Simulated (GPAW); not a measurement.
# Near-edge structure at the Li K edge of LiTaO3 (R3c), part 2 of 2

What does one-electron theory with a core hole give for the Li K edge of LiTaO3 (R3c)?

GPAW 26.7.0; X-ray absorption from dipole matrix elements to empty bands, plane-wave PAW LDA.

So far. Step 2 (The field without a hole): The mesh shows a gap of 3.74 eV, so the hole is first treated in a charged cell, without the excited electron. Step 3 (Spectrum without a core hole, Li atom 9): Main maxima below 24 eV (height): 1.8 eV (0.11), 9.3 eV (2.75) and 15.6 eV (1.45). A K edge sees empty p states on the absorber.

## 5. Spectrum with FCH, Li atom 9

The holes are 5.2 Å apart. In GPAW the data set carries the hole's charge, so charge=0 means a charged cell and charge=-1 a neutral one. The excited electron is left out and a uniform background balances the charge. After the field has converged, empty bands are computed with the density fixed and the dipole matrix elements are summed.

File xas.py:

```python
import numpy as np
from ase import Atoms
from ase.parallel import parprint, paropen
from gpaw import GPAW, PW, FermiDirac, Mixer, MixerDif, setup_paths
from gpaw.test import gen
setup_paths.insert(0, '.')
gen('Li', name='fch1s', xcname='LDA', corehole=(1, 0, 1), write_xml=True)
from gpaw.mpi import world
world.barrier()

atoms = Atoms('Ta2O6Li2',
    cell=[[2.577, 4.46349493, 0],
     [-2.577, 4.46349493, 0],
     [0, -2.97566329, 4.59433333]],
    scaled_positions=[[0.4991, 0.4991, 0.4973],
     [0.9991, 0.9991, 0.9973],
     [0.1363, 0.77357, 0.2906],
     [0.77357, 0.38073, 0.2906],
     [0.38073, 0.1363, 0.2906],
     [0.88073, 0.27357, 0.7906],
     [0.6363, 0.88073, 0.7906],
     [0.27357, 0.6363, 0.7906],
     [0.2192, 0.2192, 0.6576],
     [0.7192, 0.7192, 0.1576]],
    pbc=True)
atoms.calc = calc = GPAW(legacy_gpaw=True, mode=PW(500, force_complex_dtype=True), xc='LDA', setups={8: 'fch1s'},
    kpts={'size': (4, 4, 4), 'gamma': True}, occupations=FermiDirac(0.02),
    charge=0, mixer=Mixer(0.1, 5, 50), maxiter=150,
    convergence={'density': 0.0001, 'eigenstates': 1e-6}, txt='scf.txt')
energy = atoms.get_potential_energy() + calc.get_reference_energy()
ef = calc.get_fermi_level()
out = dict(energy=energy, fermi=ef, forces=atoms.get_forces().tolist())
parprint(f'all-electron energy {energy:.4f} eV, Fermi level {ef:.4f} eV')
ev = np.array([[calc.get_eigenvalues(k, s) for k in range(len(calc.get_ibz_k_points()))] for s in range(calc.get_number_of_spins())])
out['homo'], out['lumo'], out['counts'] = ev[ev < ef].max(), ev[ev > ef].min(), sorted(set((ev < ef).sum((0, 2)).tolist()))
out['filled'] = (ev[:, 0] < ef).sum(1).tolist()

from ase.units import Ha
from gpaw.xas import dipole_matrix_elements
nb = int(calc.get_number_of_electrons() / 2) + 76
top, nb = nb, nb + 8 + nb // 12
nscf = calc.fixed_density(kpts={'size': (5, 5, 5), 'gamma': True}, nbands=nb,
    convergence={'bands': top, 'eigenstates': 5e-3}, maxiter=60, txt='nscf.txt')
cell = atoms.cell.array
ops = [cell.T @ U.T @ np.linalg.inv(cell.T) for U in nscf.wfs.kd.symmetry.op_scc]
filled = [32]  # bands filled in the ground state, by spin
E = np.arange(-6, 34, 0.1)
fwhm = np.interp(E, [4, 25], [0.9, 3.5])
Y, X, zero, highest = 0, 0, 1e9, 1e9
for spin in range(nscf.get_number_of_spins()):
    wfs = nscf.wfs
    mine = wfs.bd.get_slice()  # this rank's bands
    A = dipole_matrix_elements(wfs.setups[8])
    eps = np.zeros((wfs.kd.nibzkpts, nb))
    d = np.zeros((3, A.shape[1], wfs.kd.nibzkpts, nb), complex)
    for kpt in wfs.kpt_u:
        if kpt.s == spin and 8 in kpt.P_ani:
            eps[kpt.k, mine] = kpt.eps_n * Ha
            d[:, :, kpt.k, mine] = (kpt.weight * wfs.nspins / 2) ** 0.5 * np.inner(A, kpt.P_ani[8])
    world.sum(eps)
    world.sum(d)
    T = np.einsum('amkn,bmkn->abkn', d, d.conj()).real
    T = sum(np.einsum('ai,ijkn,bj->abkn', R, T, R) for R in ops) / len(ops)
    empty = np.ones_like(eps, bool) & (np.arange(nb) >= filled[spin])
    zero, highest = min(zero, eps[empty].min()), min(highest, eps[:, top - 1].min())
    lines = [(eps, T, empty)] if spin == 0 else lines + [(eps, T, empty)]
for eps, T, empty in lines:
    f = np.einsum('aakn->akn', T).reshape(3, -1)
    x = eps.ravel() - zero
    w = np.interp(x, E, fwhm) / 2.35482
    g = np.exp(-0.5 * ((E[:, None] - x) / w) ** 2) / (w * (2 * np.pi) ** 0.5)
    Y = Y + (f * empty.ravel()) @ g.T
    X = X + (f * ~empty.ravel()) @ g.T
out.update(E=E.round(2).tolist(), xas=Y.tolist(), xes=X.tolist(), zero=zero, valid=highest - zero, nk=len(eps), nb=nb)
for i in range(0, len(E), 10):
    parprint(f'{E[i]:7.2f}', *(f'{v:10.3e}' for v in Y[:, i]))
import json
with paropen('out.json', 'w') as f:
    json.dump(out, f)
```

The run is started by

```bash
> OMP_NUM_THREADS=1 mpirun -n 4 gpaw python xas.py
```

Numbers of over 12 decimals in the logs are rounded to 6 here.

Log:

```text
Input parameters:
  convergence: {density: 0.0001,
                eigenstates: 1e-06}
  kpts: {gamma: True,
         size: (4, 4, 4)}
  maxiter: 150
  mixer: {backend: pulay,
          beta: 0.1,
          method: separate,
          nmaxold: 5,
          weight: 50}
  mode: {ecut: 500.0,
         force_complex_dtype: True,
         name: pw}
  occupations: {fixmagmom: False,
                name: fermi-dirac,
                width: 0.02}
  setups: {8: fch1s}

Initialize ...

[... PAW data sets ...]

Reference energy: -860343.916568  # eV

Spin-paired calculation

[... convergence settings ...]
Symmetries present (total): 1
  [... symmetry matrices ...]

64 k-points: 4 x 4 x 4 Monkhorst-Pack grid + [1/8,1/8,1/8]
36 k-points in the irreducible part of the Brillouin zone
       k-points in crystal coordinates                weights
   0:     0.00000000    0.00000000    0.00000000          1/64
   1:     0.00000000    0.00000000    0.25000000          2/64
   2:     0.00000000    0.00000000    0.50000000          1/64
   3:     0.00000000    0.25000000   -0.25000000          2/64
   4:     0.00000000    0.25000000    0.00000000          2/64
   5:     0.00000000    0.25000000    0.25000000          2/64
   6:     0.00000000    0.25000000    0.50000000          2/64
   7:     0.00000000    0.50000000    0.00000000          1/64
   8:     0.00000000    0.50000000    0.25000000          2/64
   9:     0.00000000    0.50000000    0.50000000          1/64
          ...
  35:     0.50000000    0.50000000    0.50000000          1/64

Wave functions: Plane wave expansion
  Cutoff energy: 500.000 eV
  Number of coefficients (min, max): 2669, 2702
  Pulay-stress correction: 0.000000 eV/Ang^3 (de/decut=0.000000)
  Using FFTW library
  Wavefunction extrapolation:
    Improved wavefunction reuse through dual PAW basis

Occupation numbers: Fermi-Dirac:
  width: 0.0200  # eV

Eigensolver
   Davidson(niter=2)

Densities:
  Coarse grid: 27*27*30 grid
  Fine grid: 54*54*60 grid
  Total Charge: 1.000000

Density mixing:
  Method: separate
  Backend: pulay
  Linear mixing parameter: 0.1
  old densities: 5
  Width of damping distribution: 1.1
  Damping of long wavelength oscillations: 50

[... Hamiltonian set-up ...]
Number of atoms: 10
Number of atomic orbitals: 58
Number of bands in calculation: 43
Number of valence electrons: 64
Bands to converge: occupied

... initialized

Initializing position-dependent things.

Density initialized from atomic densities
Creating initial wave functions:
  43 bands from LCAO basis set

               Ta

            O
                 O
          O  Ta
           Li  LO
         O
              O

Atomic positions and initial magnetic moments

Positions:
   0 Ta    -0.000000    2.975663    2.284762    ( 0.0000,  0.0000,  0.0000)
   1 Ta     0.000000    5.951327    4.581929    ( 0.0000,  0.0000,  0.0000)
   2 O     -1.642245    3.196472    1.335113    ( 0.0000,  0.0000,  0.0000)
   3 O      1.012349    4.287484    1.335113    ( 0.0000,  0.0000,  0.0000)
   4 O      0.629896    1.443033    1.335113    ( 0.0000,  0.0000,  0.0000)
   5 O      1.564651    2.799653    3.632280    ( 0.0000,  0.0000,  0.0000)
   6 O     -0.629896    4.418696    3.632280    ( 0.0000,  0.0000,  0.0000)
   7 O     -0.934755    1.708641    3.632280    ( 0.0000,  0.0000,  0.0000)
   8 Li    -0.000000   -0.000000    3.021234    ( 0.0000,  0.0000,  0.0000)
   9 Li    -0.000000    5.951327    0.724067    ( 0.0000,  0.0000,  0.0000)

Unit cell:
           periodic     x           y           z      points  spacing
  1. axis:    yes    2.577000    4.463495    0.000000    27     0.1573
  2. axis:    yes   -2.577000    4.463495    0.000000    27     0.1573
  3. axis:    yes    0.000000   -2.975663    4.594333    30     0.1531

  Lengths:   5.154000   5.154000   5.473799
  Angles:  118.085475 118.085475  60.000000

Effective grid spacing dv^(1/3) = 0.1691

iter:   1  -115.535426
iter:   2  -110.120178   -0.73  -0.88
iter:   3  -104.859808   -0.01  -0.99
iter:   4  -105.133691   -1.41  -1.35
iter:   5  -104.851946   -1.02  -1.38
iter:   6  -105.051779   -1.24  -2.12
iter:   7  -104.824441   -1.43  -1.79
iter:   8  -104.795315   -2.35  -2.06
iter:   9  -104.785577   -3.77  -2.40
iter:  10  -104.778814c  -3.29  -2.55
iter:  11  -104.778583c  -3.50  -2.97
iter:  12  -104.778428c  -4.67  -3.12
iter:  13  -104.778408c  -5.06  -3.41
iter:  14  -104.778405c  -5.08  -3.54
iter:  15  -104.778371c  -5.88  -3.65
iter:  16  -104.778368c  -6.33c -3.89
iter:  17  -104.778368c  -7.22c -4.41c

Converged after 17 iterations.

Dipole moment: (0.000001, -0.193230, 0.234781) |e|*Ang

Energy contributions relative to reference atoms: (reference = -860343.916568)

Kinetic:        +18.391489
Potential:      -53.274585
External:        +0.000000
XC:             -69.944808
Entropy (-ST):   -0.000000
Local:           +0.049536
SIC:             +0.000000
--------------------------
Free energy:   -104.778368
Extrapolated:  -104.778368

Showing only first 2 kpts
 Kpt  Band  Eigenvalues  Occupancy
  0    30      4.35309    2.00000
  0    31      4.35313    2.00000
  0    32      8.21701    0.00000
  0    33      8.21702    0.00000

  1    30      4.26453    2.00000
  1    31      4.38102    2.00000
  1    32      8.81600    0.00000
[...]
Fermi level: 5.73994

Gap: 3.836 eV
Transition (v -> c):
  (s=0, k=1, n=31, [0.00, 0.00, 0.25]) -> (s=0, k=0, n=32, [0.00, 0.00, 0.00])
Direct/indirect transitions are different
Direct gap: 3.864 eV
Transition at: (s=0, k=0, n=31, [0.00, 0.00, 0.00])

Forces in eV/Ang:
  0 Ta    0.00001   -0.00005   -0.74019
  1 Ta   -0.00001   -0.00002    0.83433
  2 O    -0.20345    0.62158    0.45967
  3 O     0.64005   -0.13457    0.45954
  4 O    -0.43659   -0.48687    0.45949
  5 O     0.75353    1.45607   -0.43741
  6 O    -1.63796   -0.07563   -0.43742
  7 O     0.88444   -1.38050   -0.43744
  8 Li   -0.00001   -0.00001   -0.26184
  9 Li    0.00002   -0.00001    0.09363
Scalar-relativistic atomic LDA calculation for Li (Lithium, Z=3)
Core hole in 1s state (1s occupation: 1.0)
300 radial gridpoints.
|------------------------------------------------|
|------------------------------------------------|
[... the atom generator's iteration count ...]

Energy contributions:
-------------------------
Kinetic:       +4.802428
XC:            -0.868730
Potential:     -8.792701
-------------------------
Total:         -4.859003

state      eigenvalue         ekin         rmax
-----------------------------------------------
1s^1.0 :    -3.111117     4.172383        0.342
2s^1.0 :    -0.451969     0.630045        2.146
2p^0.0 :    -0.373048     0.566752        1.896
-----------------------------------------------
(units: Bohr and Hartree)

Generating PAW setup
Kinetic energy of the core from tauc = 4.172937
Cutoffs:
rc(s)=2.000
rc(p)=2.000
rc(d)=2.000
rc(vbar)=1.800
rc(comp)=2.000
rc(nct)=2.000

Kinetic energy of the core states: 4.172383
Charge: 1.0
Core electrons: 1.0
Valence electrons: 1.0
Pseudo-core charge: 0.040575
Shape function alpha=2.500
Pseudo-electron charge 1.068451
state    eigenvalue         norm
--------------------------------
2s(1) :    -0.451969     1.027876
*s    :     0.548031
2p(0) :    -0.373048     0.945113
*p    :     0.626952
*d    :     0.000000
--------------------------------

Diagonalizing with gridspacing h=0.050

state   all-electron     PAW
-------------------------------
2s:      -0.451969    -0.451984
2p:      -0.373048    -0.373160
*d:                   -0.093511
*f:                   -0.020693
-------------------------------
all-electron energy -860448.6949 eV, Fermi level 5.7399 eV
[...]
31.00  1.239e-03  1.239e-03  1.500e-03
  32.00  1.313e-03  1.312e-03  1.482e-03
  33.00  1.361e-03  1.361e-03  1.441e-03
```

Wall time 80 s (4 MPI ranks of Intel Xeon Platinum 8488C (Sapphire Rapids), shared host); peak memory 0.43 GiB; 5.3 min of CPU time.

The Li K spectrum, Li atom 9, full core hole (charged cell) (energy from the lowest empty level; intensity scaled to a mean of 1 over the first 20 eV; polarised curves are means over the symmetry-equivalent atoms):

```tsv
E (eV)	isotropic	ε ⊥ c	ε ∥ c
-2.0	0.00	0.00	0.00
-1.4	0.00	0.00	0.00
-0.8	0.00	0.00	0.00
-0.2	0.03	0.04	0.02
0.4	0.14	0.14	0.14
1.0	0.21	0.22	0.19
1.6	0.28	0.34	0.15
2.2	0.26	0.30	0.17
2.8	0.34	0.17	0.69
3.4	1.23	0.52	2.65
4.0	2.24	1.28	4.16
4.6	4.11	2.97	6.39
5.2	4.04	4.20	3.71
5.8	2.98	3.94	1.05
6.4	2.35	3.19	0.69
7.0	1.77	2.26	0.78
7.6	1.07	1.29	0.63
8.2	0.73	0.79	0.61
8.8	0.72	0.77	0.62
9.4	0.58	0.65	0.44
10.0	0.47	0.52	0.38
10.6	0.62	0.65	0.55
11.2	0.81	0.84	0.76
11.8	0.87	0.87	0.87
12.4	0.84	0.81	0.91
13.0	0.79	0.76	0.86
13.6	0.74	0.74	0.73
14.2	0.70	0.76	0.58
14.8	0.67	0.76	0.49
15.4	0.62	0.69	0.48
16.0	0.56	0.59	0.51
16.6	0.50	0.48	0.54
17.2	0.44	0.39	0.52
17.8	0.39	0.34	0.48
18.4	0.36	0.32	0.43
19.0	0.35	0.33	0.39
19.6	0.36	0.36	0.37
20.2	0.38	0.39	0.36
20.8	0.39	0.41	0.35
21.4	0.40	0.42	0.36
22.0	0.40	0.41	0.38
22.6	0.40	0.40	0.39
23.2	0.39	0.38	0.41
23.8	0.38	0.35	0.43
24.4	0.37	0.33	0.44
25.0	0.36	0.31	0.45
25.6	0.36	0.30	0.47
26.2	0.36	0.29	0.50
26.8	0.37	0.29	0.53
27.4	0.38	0.29	0.56
28.0	0.39	0.30	0.57
28.6	0.40	0.32	0.56
29.2	0.40	0.34	0.54
29.8	0.41	0.36	0.51
30.4	0.42	0.38	0.49
31.0	0.42	0.40	0.48
31.6	0.43	0.41	0.48
```

Main maxima below 24 eV (height): 4.9 eV (4.40) and 11.8 eV (0.87). 

The hole costs E(hole) − E(ground) = 49.72 eV, and the lowest empty level of the hole cell on the spectrum's mesh lies at 8.22 eV, which puts the zero at 57.94 eV. One term is added: -3.34 eV, since the hole is spin-paired here and a spin-polarised one costs that much less in the free atom (computed apart). The photon energy is then 54.60 eV. The tabulated edge of the element is 54.7 eV. The functional and the charged cell's background leave an error in such absolute values: in the free atom LDA prices this hole 1.0 eV below PBE (computed apart), and PBE is itself good to a few eV.

## 6. With and without the hole

Both curves are counted from their own zero, so only the shift of weight within the empty states shows.

```tsv
E (eV)	no hole	FCH
-2.0	0.00	0.00
-1.0	0.00	0.00
0.0	0.02	0.07
1.0	0.08	0.21
2.0	0.11	0.28
3.0	0.01	0.56
4.0	0.13	2.24
5.0	0.43	4.33
6.0	0.67	2.73
7.0	1.08	1.77
8.0	1.48	0.78
9.0	2.61	0.69
10.0	2.23	0.47
11.0	1.09	0.76
12.0	1.12	0.87
13.0	1.28	0.79
14.0	1.33	0.71
15.0	1.42	0.65
16.0	1.43	0.56
17.0	1.27	0.46
18.0	1.02	0.37
19.0	0.79	0.35
20.0	0.64	0.37
21.0	0.57	0.39
22.0	0.57	0.40
23.0	0.58	0.39
24.0	0.56	0.37
25.0	0.52	0.36
26.0	0.48	0.36
27.0	0.44	0.37
28.0	0.42	0.39
29.0	0.40	0.40
30.0	0.39	0.41
31.0	0.38	0.42
32.0	0.37	0.44
```

With each curve scaled to its own mean, the area from −2 to 6 eV with the hole is 9.2 against 1.1, and the centre of weight from −1 to 20 eV moves by -3.9 eV: the hole pulls the absorber's empty states down.

## 7. Results

| Item | Value |
| --- | --- |
| absorber and edge | Li K, atom 9 of the ground-state input (counted from 1) |
| surroundings | 3 O at 2.04 Å and 3 O at 2.31 Å (strongly distorted octahedral, site symmetry 3) |
| highest intensity below 16 eV | 4.9 eV above the zero, height 4.40 |
| photon energy of the zero, with the added terms | 54.6 eV (raw 57.9 eV; LDA puts this hole about 1 eV below PBE, itself good to a few eV) |

In words: The Li K edge of atom 9, with 3 O at 2.04 Å and 3 O at 2.31 Å (strongly distorted octahedral, site symmetry 3), has its highest intensity of the first 16 eV at 4.9 eV above the zero, near 60 eV in photon energy (LDA puts this hole about 1 eV below PBE, itself good to a few eV), 4.4 times the mean level of the first 20 eV (Gaussian full width 0.9 eV up to 4 eV, rising linearly to 3.5 eV at 25 eV). With each curve scaled to its own mean, the area from −2 to 6 eV with the hole is 9.2 against 1.1, and the centre of weight from −1 to 20 eV moves by -3.9 eV: the hole pulls the absorber's empty states down. At the Li K edge of atom 9 polarisation matters most near 4.5 eV, where the curves differ by 3.5 on this scale. The holes are only 5.2 Å apart, so the shape is probably not converged with cell size; no larger cell was run here. The mesh is coarse (0.30 Å⁻¹ between points), so small maxima may be mesh ripples. The structure is a published determination, not relaxed.

[Banner, clock and machine lines of the logs are left out without a mark of their own.]

[Logs are printed without paths, hosts, clocks, repeated set-up lines and the standing remarks that a program may print on its own settings, such as how far it seeks lower states.]

[Hosts, paths, dates, database ids (printed as entryN), source tags and the programs' standing remarks are cut or masked in the printed files.]

[Lists of maxima count a maximum above −3 eV only where it reaches 4 % of the highest in the window and stands out from its surroundings by 2 % of it (1.5 % where it reaches 55 %); shoulders and weaker maxima are passed over, and of the rest the first, up to two pre-edge ones and the few strongest are named.]
